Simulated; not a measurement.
**Charge state 0 of V_Mg-V_O in MgO (Fm-3m)**

Wanted: the geometry of V_Mg-V_O at charge 0 in MgO (Fm-3m), and the states that it brings. We take a cell of 54 host atoms with 1 Mg and 1 O taken out.

Method: plane-wave PAW DFT, r2SCAN; relaxation and single points of a defect supercell.

### 1. The structure

The cell holds 52 atoms: 26 Mg and 26 O. Its edges and angles: a = 8.919 Å, b = 8.919 Å, c = 8.919 Å, α = 60.0°, β = 60.0°, γ = 60.0°. It derives from MgO (space group Fm-3m). Nearest the centre at fractional (0.583, 0.583, 0.417): O31 at 2.35 Å, O43 at 2.35 Å, Mg34 at 2.35 Å, Mg32 at 2.35 Å, Mg46 at 2.35 Å, Mg44 at 2.35 Å, O33 at 2.35 Å, O45 at 2.35 Å.

Screening for the image-charge correction: ε∞ = 3.23, ε0 = 10.09, from a response run on this crystal (DFPT, PBEsol) at that run's own cell.

The cell's shortest repeat is 8.9 Å.

### 2. Relaxing the atoms, r2SCAN

Random displacements of about 0.05 Å break the site symmetry at the start, so that the relaxation can reach a distorted minimum if there is one. Forces are taken at one point at (¼, ¼, ¼).

q0.relax/input.yaml reads:

```yaml
crystal:
  lattice:
    - [0.0, 6.30659265, 6.30659265]
    - [6.30659265, 0.0, 6.30659265]
    - [6.30659265, 6.30659265, 0.0]
  atoms:
    - { symbol: Mg, position: [0.0, 0.0, 0.0] }
    - { symbol: O, position: [0.16666667, 0.16666667, 0.16666667] }
    - { symbol: Mg, position: [0.0, 0.0, 0.33333333] }
    - { symbol: O, position: [0.16666667, 0.16666667, 0.5] }
    - { symbol: Mg, position: [0.0, 0.0, 0.66666667] }
    - { symbol: O, position: [0.16666667, 0.16666667, 0.83333333] }
    - { symbol: Mg, position: [0.0, 0.33333333, 0.0] }
    - { symbol: O, position: [0.16666667, 0.5, 0.16666667] }
    - { symbol: Mg, position: [0.0, 0.33333333, 0.33333333] }
    - { symbol: O, position: [0.16666667, 0.5, 0.5] }
    - { symbol: Mg, position: [0.0, 0.33333333, 0.66666667] }
    - { symbol: O, position: [0.16666667, 0.5, 0.83333333] }
    - { symbol: Mg, position: [0.0, 0.66666667, 0.0] }
    - { symbol: O, position: [0.16666667, 0.83333333, 0.16666667] }
    - { symbol: Mg, position: [0.0, 0.66666667, 0.33333333] }
    - { symbol: O, position: [0.16666667, 0.83333333, 0.5] }
    - { symbol: Mg, position: [0.0, 0.66666667, 0.66666667] }
    - { symbol: O, position: [0.16666667, 0.83333333, 0.83333333] }
    - { symbol: Mg, position: [0.33333333, 0.0, 0.0] }
    - { symbol: O, position: [0.5, 0.16666667, 0.16666667] }
    - { symbol: Mg, position: [0.33333333, 0.0, 0.33333333] }
    - { symbol: O, position: [0.5, 0.16666667, 0.5] }
    - { symbol: Mg, position: [0.33333333, 0.0, 0.66666667] }
    - { symbol: O, position: [0.5, 0.16666667, 0.83333333] }
    - { symbol: Mg, position: [0.33333333, 0.33333333, 0.0] }
    - { symbol: O, position: [0.5, 0.5, 0.16666667] }
    - { symbol: Mg, position: [0.33333333, 0.33333333, 0.33333333] }
    - { symbol: Mg, position: [0.33333333, 0.33333333, 0.66666667] }
    - { symbol: O, position: [0.5, 0.5, 0.83333333] }
    - { symbol: Mg, position: [0.33333333, 0.66666667, 0.0] }
    - { symbol: O, position: [0.5, 0.83333333, 0.16666667] }
    - { symbol: Mg, position: [0.33333333, 0.66666667, 0.33333333] }
    - { symbol: O, position: [0.5, 0.83333333, 0.5] }
    - { symbol: Mg, position: [0.33333333, 0.66666667, 0.66666667] }
    - { symbol: O, position: [0.5, 0.83333333, 0.83333333] }
    - { symbol: Mg, position: [0.66666667, 0.0, 0.0] }
    - { symbol: O, position: [0.83333333, 0.16666667, 0.16666667] }
    - { symbol: Mg, position: [0.66666667, 0.0, 0.33333333] }
    - { symbol: O, position: [0.83333333, 0.16666667, 0.5] }
    - { symbol: Mg, position: [0.66666667, 0.0, 0.66666667] }
    - { symbol: O, position: [0.83333333, 0.16666667, 0.83333333] }
    - { symbol: Mg, position: [0.66666667, 0.33333333, 0.0] }
    - { symbol: O, position: [0.83333333, 0.5, 0.16666667] }
    - { symbol: Mg, position: [0.66666667, 0.33333333, 0.33333333] }
    - { symbol: O, position: [0.83333333, 0.5, 0.5] }
    - { symbol: Mg, position: [0.66666667, 0.33333333, 0.66666667] }
    - { symbol: O, position: [0.83333333, 0.5, 0.83333333] }
    - { symbol: Mg, position: [0.66666667, 0.66666667, 0.0] }
    - { symbol: O, position: [0.83333333, 0.83333333, 0.16666667] }
    - { symbol: O, position: [0.83333333, 0.83333333, 0.5] }
    - { symbol: Mg, position: [0.66666667, 0.66666667, 0.66666667] }
    - { symbol: O, position: [0.83333333, 0.83333333, 0.83333333] }
  host:
    repeats: [3, 3, 3]
    atoms:
      - { symbol: Mg, position: [0.0, 0.0, 0.0] }
      - { symbol: O, position: [0.5, 0.5, 0.5] }
basis:
  ecutwfc: 500
  xc_grid: 2
hamiltonian:
  xc: r2scan
kpoints:
  mp_grid: { grid: [1, 1, 1], shift: [0.25, 0.25, 0.25] }
scf:
  occupations: { method: fixed }
  max_iter: 80
output:
  forces: true
  charged_corrections:
    epsilon: 3.23
    static_epsilon: 10.09
    defect_position: [0.583333, 0.583333, 0.416667]
relax:
  f_tol: 0.02
  max_steps: 80
  random_displacement: { amplitude: 0.05, seed: 3368 }
checkpoint:
  write: "../q0.relax.run"
  compress: false
  write_wavefunctions: true
  write_every: 100000
```

Run with:

```
$ dft run input.yaml --threads 4 --pin off --max-ram 7536MiB --backend cpu --events-out ev --progress --plain --runs-dir out
```

Numbers of over 12 decimals in the logs are rounded to 6 here.

The program printed:

```text
[... repeated set-up lines and file paths are left out, and long positions are rounded to six places ...]
Engine: dft, aarch64-unknown-linux-gnu
Pseudopotentials: kind: paw
Pseudopotential: Mg, paw, valence charge 10, recommended cutoff 500 eV (meta_gga), Mg.paw
Pseudopotential: O, paw, valence charge 6, recommended cutoff 500 eV (meta_gga), O.paw
Functional definition: r2SCAN
  parameter k0 = 0.174
  parameter k1 = 0.065
  parameter a1 = 4.9479
  exchange = r2scan_x(k0 = k0, k1 = k1, a1 = a1)
  correlation = r2scan_c
Crystal: 52 atoms, lattice volume = 501.666 Å³
Basis set: ecut = 500 eV, 12675 PW (Γ), exchange–correlation on 144×144×144 points (8 copies of the dense FFT grid, shifted against one another)
Bands: 260, of which v1, the nominal top of the filled ones, is band 208 counted from 1 (207 counted from 0)
Symmetry: 1 space group operations
k-points: 1
Non-local potential: Mg, projectors of the file, l = 0: 3, l = 1: 2, l = 2: 1
Non-local potential: O, projectors of the file, l = 0: 2, l = 1: 2, l = 2: 1
PAW form: soft (Blöchl's): semilocal exchange-correlation on the pseudo side does not see the compensation charge
PAW frozen core: Mg, regenerated for the run's functional (the file was generated under x = pbe(κ = 0.804, μ = 0.219515), c = pbe(β = 0.066725))
PAW frozen core: O, regenerated for the run's functional (the file was generated under x = pbe(κ = 0.804, μ = 0.219515), c = pbe(β = 0.066725))
PAW one-centre angular grid: Mg, 302 points (default); XC on 224 Gauss nodes
PAW one-centre angular grid: O, 302 points (default); XC on 160 Gauss nodes
Initial density: superposition of atomic densities (neutral atoms: chi_scale 0, normalization atom), corrected by the library's trained network
Initial wavefunctions: pseudopotential atomic-orbital guess
Functional: x = r2scan, c = r2scan; τ floored in thin density (d = 2e-4 eV/Å³)
SCF iter   1: F=—  HF=-64946.289757 eV  |F-HF|=—  |Δ(HF+E_count)|=         —  Δρ=1.45e-2  dr2=2.55e0  dr2_τ=1.99e0  ethr=1.77e-3  ⟨swp⟩=5.0  Hψ=763  notcnv=0  defer=50
preconditioner: auto → Resta (q_TF=auto, 2.644 Å⁻¹)  ε∞=3.0  [insulator: Δε(μ)=1.533 eV  Ē_g=17.072 eV  n_scr=168 (ndim 8)  ℏωp=23.9 eV  f_vac=0.007  ε∞_Penn≈3.0]
SCF iter   2: F=—  HF=-64947.816162 eV  |F-HF|=—  |Δ(HF+E_count)|=    1.53e0  Δρ=7.76e-3  dr2=6.30e-1  dr2_τ=1.60e-2  ethr=6.13e-4  ⟨swp⟩=3.0  Hψ=384  notcnv=0  defer=50
SCF iter   3: F=—  HF=-64947.701875 eV  |F-HF|=—  |Δ(HF+E_count)|=   1.14e-1  Δρ=2.39e-3  dr2=2.77e-2  dr2_τ=3.70e-3  ethr=1.51e-4  ⟨swp⟩=3.0  Hψ=398  notcnv=0  defer=50
SCF iter   4: F=—  HF=-64947.705667 eV  |F-HF|=—  |Δ(HF+E_count)|=   3.79e-3  Δρ=1.54e-3  dr2=1.54e-2  dr2_τ=1.23e-3  ethr=6.67e-6  ⟨swp⟩=3.0  Hψ=364  notcnv=0  defer=50
SCF iter   5: F=—  HF=-64947.705335 eV  |F-HF|=—  |Δ(HF+E_count)|=   3.32e-4  Δρ=7.23e-4  dr2=2.68e-3  dr2_τ=3.38e-4  ethr=3.71e-6  ⟨swp⟩=3.0  Hψ=300  notcnv=0  defer=50
SCF iter   6: F=—  HF=-64947.706194 eV  |F-HF|=—  |Δ(HF+E_count)|=   8.58e-4  Δρ=3.91e-4  dr2=1.15e-3  dr2_τ=5.33e-5  ethr=6.45e-7  ⟨swp⟩=3.0  Hψ=294  notcnv=0  defer=50
SCF iter   7: F=—  HF=-64947.706362 eV  |F-HF|=—  |Δ(HF+E_count)|=   1.68e-4  Δρ=1.59e-4  dr2=1.23e-4  dr2_τ=1.04e-5  ethr=2.77e-7  ⟨swp⟩=2.0  Hψ=297  notcnv=0  defer=50
SCF iter   8: F=—  HF=-64947.706481 eV  |F-HF|=—  |Δ(HF+E_count)|=   1.19e-4  Δρ=8.31e-5  dr2=5.17e-5  dr2_τ=2.95e-6  ethr=2.95e-8  ⟨swp⟩=3.0  Hψ=397  notcnv=0  defer=50
SCF iter   9: F=-64947.706495 eV  HF=-64947.706493 eV  |F-HF|=2.36e-6  |Δ(HF+E_count)|=   1.19e-5  Δρ=2.90e-5  dr2=4.77e-6  dr2_τ=3.93e-7  ethr=2.40e-9  ⟨swp⟩=3.0  Hψ=945  notcnv=0
SCF 1 converged in 9 iterations: F = -64947.706495 eV  dr2 = 4.77e-6
  greatest PAW one-centre occupation: 1.000 electrons in one spin orbital (limit 2), on the Mg atom at site 8 (counted from 0), in its partial waves of l = 0
relax step   1: F+E_penalty+E_count = -64947.70649515 eV  Δ(F+E_penalty+E_count) = +0.000e0 eV  max|allowed force component| = 3.131e0 eV/Å  Δτ_max = 0.0000 Å  (9 SCF iters, dr2 threshold 1.00e-5 eV, accepted)
[... the SCF cycles and remarks between the steps are left out from here to the last step ...]
relax step   2: F+E_penalty+E_count = -64950.84474994 eV  Δ(F+E_penalty+E_count) = -3.138e0 eV  max|allowed force component| = 9.609e-1 eV/Å  Δτ_max = 0.1788 Å  (6 SCF iters, dr2 threshold 1.00e-4 eV, accepted)
relax step   3: F+E_penalty+E_count = -64951.49246035 eV  Δ(F+E_penalty+E_count) = -6.477e-1 eV  max|allowed force component| = 3.760e-1 eV/Å  Δτ_max = 0.1176 Å  (6 SCF iters, dr2 threshold 5.77e-5 eV, accepted)
relax step   4: F+E_penalty+E_count = -64951.53235486 eV  Δ(F+E_penalty+E_count) = -3.989e-2 eV  max|allowed force component| = 1.689e-2 eV/Å  Δτ_max = 0.0259 Å  (5 SCF iters, dr2 threshold 1.33e-5 eV, accepted)
iter 1 solved again at ethr=9.78e-10 eV; its pass at ethr=3.10e-3 eV (dr2=4.07e-6 eV) is discarded
SCF iter   1: F=—  HF=-64951.532355 eV  |F-HF|=—  |Δ(HF+E_count)|=         —  Δρ=3.21e-5  dr2=4.07e-6  dr2_τ=3.76e-7  ethr=9.78e-10  ⟨swp⟩=1.0  Hψ=634  notcnv=0  defer=47
SCF iter   2: F=—  HF=-64951.532355 eV  |F-HF|=—  |Δ(HF+E_count)|=   5.82e-7  Δρ=1.80e-5  dr2=1.42e-6  dr2_τ=9.23e-8  ethr=9.78e-10  ⟨swp⟩=2.0  Hψ=301  notcnv=0  defer=47
SCF iter   3: F=—  HF=-64951.532356 eV  |F-HF|=—  |Δ(HF+E_count)|=   5.35e-7  Δρ=8.65e-6  dr2=3.46e-7  dr2_τ=5.05e-8  ethr=3.41e-10  ⟨swp⟩=2.0  Hψ=317  notcnv=0  defer=47
SCF iter   4: F=-64951.532356 eV  HF=-64951.532356 eV  |F-HF|=2.28e-9  |Δ(HF+E_count)|=   5.20e-9  Δρ=1.27e-6  dr2=5.94e-9  dr2_τ=3.37e-10  ethr=2.40e-11  ⟨swp⟩=3.0  Hψ=790  notcnv=0
SCF 5 converged in 4 iterations: F = -64951.532356 eV  dr2 = 5.94e-9
relax step   5: F+E_penalty+E_count = -64951.53235593 eV  Δ(F+E_penalty+E_count) = -1.071e-6 eV  max|allowed force component| = 1.646e-2 eV/Å  Δτ_max = 0.0000 Å  (4 SCF iters, accepted)
NSCF: frozen V_eff on 1 k-points
the band table was solved once a step of the walk had ended and its energy, with any forces and stress, was formed, with the checks that follow a solve (1108 applications of the Hamiltonian). They found nothing against the state; [...]
iter 1 solved again at ethr=1.44e-12 eV; its pass at ethr=3.10e-3 eV (dr2=6.01e-9 eV) is discarded
SCF iter   1: F=—  HF=-64951.532356 eV  |F-HF|=—  |Δ(HF+E_count)|=         —  Δρ=1.27e-6  dr2=5.96e-9  dr2_τ=3.37e-10  ethr=1.44e-12  ⟨swp⟩=2.0  Hψ=796  notcnv=0
SCF iter   2: F=-64951.532356 eV  HF=-64951.532356 eV  |F-HF|=1.06e-9  |Δ(HF+E_count)|=   1.65e-9  Δρ=7.40e-7  dr2=2.56e-9  dr2_τ=9.23e-11  ethr=1.43e-12  ⟨swp⟩=2.0  Hψ=472  notcnv=0
SCF 6 converged in 2 iterations: F = -64951.532356 eV  dr2 = 2.56e-9
NSCF: frozen V_eff on 1 k-points
the band table was solved once a step of the walk had ended and its energy, with any forces and stress, was formed, with the checks that follow a solve (782 applications of the Hamiltonian). They found nothing against the state; [...]
SCF converged after 2 iterations
Free energy (F): -64951.532356 eV
Harris-Foulkes:  -64951.532356 eV  (|F-HF|=1.06e-9)
Internal energy: -64951.532356 eV  (E = F + TS)
E sigma→0 (E₀):  -64951.532356 eV
Fermi energy:    7.516673 eV
--- Per-component energies (eV) ---
  E_band       = -8282.980652
  E_kinetic    = 6676.418485
  E_local      = -44077.141178  (includes V_loc(G=0)·N_el)
  E_nonlocal   = 3707.674939
  E_hartree    = 15549.499519
  E_xc         = -2683.751528
  E_vxc        = -3873.927573  (∫ρ·V_xc dr)
  E_paw        = -11855.341448  (= ΣΔE_a)
  E_vpaw       = -2066.096830  (= ΣTr[D̂ρ^β])
  E_aug_tail   = 0.026910  (compensation charges beyond the density's cutoff)
  E_vtau       = 251.064308  (kinetic-family band-sum trace: ∫τ·v_τ [+ j·A + Jᵃ·Aᵃ] dr)
  E_ewald      = -32267.406178
  E_core_change = -1.511876  (= ΣΔE_core)
  E_smearing   = -0.000000  (= −TS)
  E_closure    = 0.000000  (closes the sum)
  Σ components = -64951.532356   (vs F -64951.532356, Δ=0.00e0)
--- Forces (eV/Å), atoms counted from 1 ---
  atom   1  Mg     0.00343890     0.00549418    -0.01683717
  atom   2  O     -0.00055541     0.00003617    -0.00007369
  [... 23 atoms left out ...]
  atom  26  O      0.00296015     0.00079721    -0.00609643
  [... 4 atoms left out ...]
  atom  31  O      0.00109118    -0.00630964     0.01350425
  atom  32  Mg     0.00257012    -0.00582324     0.00530659
  atom  33  O      0.00435218     0.00024454     0.00972849
  atom  34  Mg     0.00314954    -0.00192361     0.00434122
  [... 8 atoms left out ...]
  atom  43  O     -0.00715973    -0.00431245     0.01356661
  atom  44  Mg    -0.00479009     0.00314333     0.00895124
  atom  45  O      0.00345343     0.00669633     0.01092573
  atom  46  Mg    -0.00121937    -0.00020737    -0.00033627
  [... 1 atom left out ...]
  atom  48  Mg     0.00439494     0.00356013    -0.00270621
  [... 4 atoms left out ...]
  max |Σ_I F_I| component: 1.98e-2 eV/Å
--- Band table (eV) ---
  k-point 0: bands = ["-67.9865", "-67.9415", "-67.9407", "-67.9370", [... 252 left out ...] "20.8757", "20.9047", "20.9065", "21.0022"]
--- Relaxed structure (5 steps of the walk, 5 accepted, 0 SCFs on fresh bases) ---
  F+E_penalty+E_count = -64951.53235593 eV   max|allowed force component| = 1.646e-2 eV/Å
  atoms:
    - { symbol: Mg, position: [-0.000125, -0.001737, 0.000333] }
    - { symbol: O, position: [0.167939, 0.166337, 0.164630] }
    [... 23 atoms left out ...]
    - { symbol: O, position: [0.501267, 0.499657, 0.170844] }
    [... 4 atoms left out ...]
    - { symbol: O, position: [0.488769, 0.840432, 0.158125] }
    - { symbol: Mg, position: [0.323423, 0.684428, 0.314209] }
    - { symbol: O, position: [0.488918, 0.840703, 0.511486] }
    - { symbol: Mg, position: [0.323467, 0.684454, 0.676793] }
    [... 8 atoms left out ...]
    - { symbol: O, position: [0.842074, 0.487131, 0.158119] }
    - { symbol: Mg, position: [0.685988, 0.321803, 0.314230] }
    - { symbol: O, position: [0.842284, 0.487334, 0.511449] }
    - { symbol: Mg, position: [0.686117, 0.321873, 0.676787] }
    [... 1 atom left out ...]
    - { symbol: Mg, position: [0.668091, 0.666470, 0.006567] }
    [... 4 atoms left out ...]
```

Elapsed: 48 s, on 4 threads of Arm Neoverse V2, shared host; peak memory 1.5 GiB; 3.1 min of CPU time.

Step by step:

| step | energy less that of the first step (eV) | largest force component (eV/Å) |
| --- | --- | --- |
| 1 | 0.0000 | 3.1309 |
| 2 | -3.1383 | 0.9609 |
| 3 | -3.7860 | 0.3760 |
| 4 | -3.8259 | 0.0169 |
| 5 | -3.8259 | 0.0165 |

The atoms that moved most (Å, from the sites as typed, ahead of the random displacement, the mean shift of all atoms taken out):

| atom | dx | dy | dz | length |
| --- | --- | --- | --- | --- |
| Mg46 | 0.000 | 0.185 | 0.046 | 0.191 |
| Mg44 | -0.185 | 0.000 | 0.045 | 0.190 |
| Mg32 | 0.000 | -0.185 | 0.045 | 0.190 |
| Mg34 | 0.184 | 0.000 | 0.046 | 0.190 |
| Mg28 | 0.000 | 0.000 | -0.152 | 0.152 |
| O33 | 0.127 | 0.001 | -0.028 | 0.130 |
| O43 | -0.127 | 0.000 | -0.030 | 0.130 |
| O45 | 0.001 | 0.127 | -0.028 | 0.130 |

The largest force component ends at 0.0165 eV/Å, within the tolerance of 0.02 eV/Å. The energy fell by 3.83 eV, counted from the randomly displaced start.

The atoms nearest to the centre after the run:

| atom | distance (Å) |
| --- | --- |
| O33 | 2.447 |
| O31 | 2.451 |
| O45 | 2.456 |
| O43 | 2.461 |
| Mg34 | 2.489 |
| Mg32 | 2.495 |
| Mg46 | 2.498 |
| Mg44 | 2.505 |

[end of part 1 of 2]

[Logs are printed without paths, hosts, clocks, repeated set-up lines and the standing remarks that a program may print on its own settings, such as how far it seeks lower states.]

[Hosts, paths, dates, database ids (printed as entryN), source tags and the programs' standing remarks are cut or masked in the printed files.]

[A defect's name tells the site on which it was built; relaxed atoms can leave that site.]

[For some hosts the program warned that the k-mesh of the response run may be too coarse for force constants and the static dielectric constant; such warnings are not shown here.]
